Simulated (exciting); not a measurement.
# Electron–core-hole interaction in the Be K spectrum of BeF2, part 2 of 2

How far do the exchange and direct terms reshape the Be K edge of BeF2?

exciting sodium; X-ray absorption, core-level Bethe-Salpeter equation, exchange and statically screened direct term, Tamm-Dancoff, all-electron LAPW+lo LDA.

So far. Step 5 (Independent particles): Maxima (height): 6.0 eV (0.17), 8.4 eV (0.26), 11.4 eV (0.28), 15.0 eV (0.12) and 16.3 eV (0.11). The spectrum differs from the singlet run by 108 % r.m.s. The highest maximum lies at 11.4 eV (0.28), against -1.4 eV (1.00). Step 6 (Exchange alone): Maxima (height): 8.6 eV (0.22), 11.6 eV (0.29) and 16.4 eV (0.12). Against the independent-particle run the r.m.s. difference is 16 %. The highest maximum lies at 11.6 eV (0.29), against 11.4 eV (0.28).

### Step 8. Coarser mesh

Changed against the first singlet run: k mesh from 3×3×3 to 2×2×2.

The input, input.xml:

```
<input>
  <title>BeF2</title>
  <structure speciespath="." autormt="false" epslat="1.0e-5">
    <crystal>
      <basevect>9.2596580090 0.0000000000 0.0000000000</basevect>
      <basevect>-4.6298290045 8.0190990660 0.0000000000</basevect>
      <basevect>0.0000000000 0.0000000000 10.1667265486</basevect>
    </crystal>
    <species speciesfile="F.xml" rmt="1.424">
      <atom coord="0.4220000000 0.2110000000 0.1666666667"/>
      <atom coord="0.2110000000 0.7890000000 0.8333333333"/>
      <atom coord="0.7890000000 0.5780000000 0.5000000000"/>
      <atom coord="0.5780000000 0.7890000000 0.1666666667"/>
      <atom coord="0.7890000000 0.2110000000 0.8333333333"/>
      <atom coord="0.2110000000 0.4220000000 0.5000000000"/>
    </species>
    <species speciesfile="Be.xml" rmt="1.424">
      <atom coord="0.0000000000 0.5000000000 0.6666666667"/>
      <atom coord="0.5000000000 0.5000000000 0.3333333333"/>
      <atom coord="0.5000000000 0.0000000000 0.0000000000"/>
    </species>
  </structure>
  <groundstate do="skip" xctype="LDA_PW" ngridk="3 3 3" rgkmax="6.5" gmaxvr="14" nempty="8" swidth="0.001" maxscl="100" epsengy="1e-5"/>
  <xs xstype="BSE" ngridk="2 2 2" ngridq="2 2 2" vkloff="0.097 0.273 0.493" rgkmax="6.5" nempty="42" gqmax="3" lmaxapwwf="5" lmaxemat="2" broad="0.01654" tevout="true">
    <energywindow intv="3.306 4.923" points="440"/>
    <screening screentype="full" nempty="70"/>
    <BSE xas="true" xasspecies="2" xasatom="1" xasedge="K" bsetype="singlet" nstlxas="1 38"/>
    <qpointset>
      <qpoint>0 0 0</qpoint>
    </qpointset>
    <plan>
      <doonly task="xsgeneigvec"/>
      <doonly task="writepmatxs"/>
      <doonly task="scrgeneigvec"/>
      <doonly task="scrwritepmat"/>
      <doonly task="screen"/>
      <doonly task="scrcoulint"/>
      <doonly task="exccoulint"/>
    </plan>
  </xs>
</input>
```

The input, input.xml for the last start (plan only):

```
  <plan>
    <doonly task="bse"/>
  </plan>
```

Command:

```
> OMP_NUM_THREADS=1 mpirun -n 2 exciting
> OMP_NUM_THREADS=2 exciting
```

Numbers of over 12 decimals in the logs are rounded to 6 here.

What it wrote:

```text
| EXCITING SODIUM started for task xsgeneigvec ( 301)                          =
One-shot GS runs for BSE calculations
One-shot GS runs for k+qmt/2 grids
Info(xsgeneigvec): Generating eigenvectors for Q-point      1
Info(xsgeneigvec): Generation of eigenvectors finished
| EXCITING SODIUM started for task writepmatxs ( 320)                          =
Info(writepmatxs): Momentum matrix elements finished
| EXCITING SODIUM started for task scrgeneigvec ( 401)                         =
One-shot GS runs for BSE calculations
One-shot GS runs for k+qmt/2 grids
[...]
Info(setup_bse_block): Setting up RR part of hamiltonian
Info(setup_bse_block): Singlet spin state
Info(bse): Diagonalizing RR Hamiltonian (TDA)
Info(bse): Invoking Lapack routine ZHEEVR
       608 eigen solutions found in the interval:
         i1=       1 i2=     608
Info(bse): Writing excition energies and oscillator strengths to text file.
Info(makespectrum_dist): Making spectrum using formula for coupling with time reversed AR basis.
Info(makespectrum_dist): Using formalism for vanishing momentum transfer.
Info(writederived): Writing quantities derived from the macroscopic dielectric function.
Info(bselauncher): Spectrum finished for iqmt=  1
Info(bselauncher): All done for BSE type singlet
```

Run time: 6.2 min. Hardware: 2 MPI ranks of Arm Neoverse V1, shared host.

These settings are cheaper. Against the singlet run the r.m.s. difference is 11 %. The highest maximum lies at -1.3 eV (0.92), against -1.4 eV (1.00). The lowest bare transition of this run lies at 0.76 eV, against 0.35. A coarse mesh samples few band energies, and it inflates the long-range part of the attraction.

| E (eV) | first run | this run |
| --- | --- | --- |
| -5.0 | 0.02 | 0.02 |
| -4.0 | 0.04 | 0.03 |
| -3.0 | 0.08 | 0.08 |
| -2.0 | 0.37 | 0.32 |
| -1.0 | 0.69 | 0.75 |
| 0.0 | 0.32 | 0.33 |
| 1.0 | 0.19 | 0.19 |
| 2.0 | 0.12 | 0.14 |
| 3.0 | 0.10 | 0.10 |
| 4.0 | 0.10 | 0.11 |
| 5.0 | 0.09 | 0.09 |
| 6.0 | 0.07 | 0.07 |
| 7.0 | 0.07 | 0.07 |
| 8.0 | 0.07 | 0.08 |
| 9.0 | 0.05 | 0.04 |
| 10.0 | 0.04 | 0.04 |
| 11.0 | 0.04 | 0.04 |
| 12.0 | 0.05 | 0.04 |
| 13.0 | 0.04 | 0.05 |
| 14.0 | 0.04 | 0.04 |
| 15.0 | 0.05 | 0.05 |
| 16.0 | 0.04 | 0.04 |
| 17.0 | 0.03 | 0.03 |
| 18.0 | 0.03 | 0.03 |

### Step 9. The levels of theory side by side

| level | curve passes 0.15 (eV) | highest maximum (eV) | its height |
| --- | --- | --- | --- |
| IP | 5.6 | 11.4 | 0.28 |
| RPA | 7.1 | 11.6 | 0.29 |
| singlet | -2.5 | -1.4 | 1.00 |

| E (eV) | IP | RPA | singlet |
| --- | --- | --- | --- |
| -5.0 | 0.00 | 0.00 | 0.02 |
| -4.0 | 0.00 | 0.00 | 0.04 |
| -3.0 | 0.00 | 0.00 | 0.08 |
| -2.0 | 0.00 | 0.00 | 0.37 |
| -1.0 | 0.00 | 0.00 | 0.69 |
| 0.0 | 0.01 | 0.00 | 0.32 |
| 1.0 | 0.01 | 0.01 | 0.19 |
| 2.0 | 0.01 | 0.01 | 0.12 |
| 3.0 | 0.03 | 0.02 | 0.10 |
| 4.0 | 0.05 | 0.04 | 0.10 |
| 5.0 | 0.11 | 0.08 | 0.09 |
| 6.0 | 0.17 | 0.13 | 0.07 |
| 7.0 | 0.20 | 0.15 | 0.07 |
| 8.0 | 0.24 | 0.19 | 0.07 |
| 9.0 | 0.24 | 0.21 | 0.05 |
| 10.0 | 0.22 | 0.20 | 0.04 |
| 11.0 | 0.26 | 0.24 | 0.04 |
| 12.0 | 0.22 | 0.26 | 0.05 |
| 13.0 | 0.13 | 0.16 | 0.04 |
| 14.0 | 0.12 | 0.14 | 0.04 |
| 15.0 | 0.12 | 0.14 | 0.05 |
| 16.0 | 0.10 | 0.11 | 0.04 |
| 17.0 | 0.10 | 0.11 | 0.03 |
| 18.0 | 0.11 | 0.12 | 0.03 |

### Step 10. Summary of results

```
absorber and edge   : Be K, atom 7
surroundings        : 4 F at 1.55 Å (tetrahedral, site symmetry 222)
first bright state  : -1.45 eV from the Kohn–Sham onset, on this mesh
highest maximum     : -1.4 eV
cost of the BSE run : 26 min on 2 MPI ranks of Arm Neoverse V1, shared host; the last task ran on as many threads
```

In words: Is a core exciton bound? Yes on this mesh: the first bright state (over 5 % of the brightest) lies at -1.45 eV from the Kohn–Sham onset and at -1.80 eV from the lowest bare transition of its own mesh; weaker or dark states reach down to -2.42 eV. Exchange alone changes the independent-particle spectrum by 16 % r.m.s. A mesh of 27 points doesn't converge binding energies, and fine structure above the first lines is partly noise of the mesh. The kernel cutoff is low for a compact core orbital, so the effect of exchange is a lower bound. The zero comes from the unshifted 3×3×3 ground-state mesh; it is exact only where the band minimum lies on that mesh. The Kohn–Sham onset, 102 eV, is no photon energy (tabulated edge of the element: 111.5 eV): the scale needs a rigid shift. No quasiparticle correction widens the gap or stretches the bands. Vibrations and energy-dependent lifetimes are left out. The structure is a published determination, not relaxed.

[Banner, clock and machine lines of the logs are left out without a mark of their own.]

[Logs are printed without paths, hosts, clocks, repeated set-up lines and the standing remarks that a program may print on its own settings, such as how far it seeks lower states.]

[Hosts, paths, dates, database ids (printed as entryN), source tags and the programs' standing remarks are cut or masked in the printed files.]
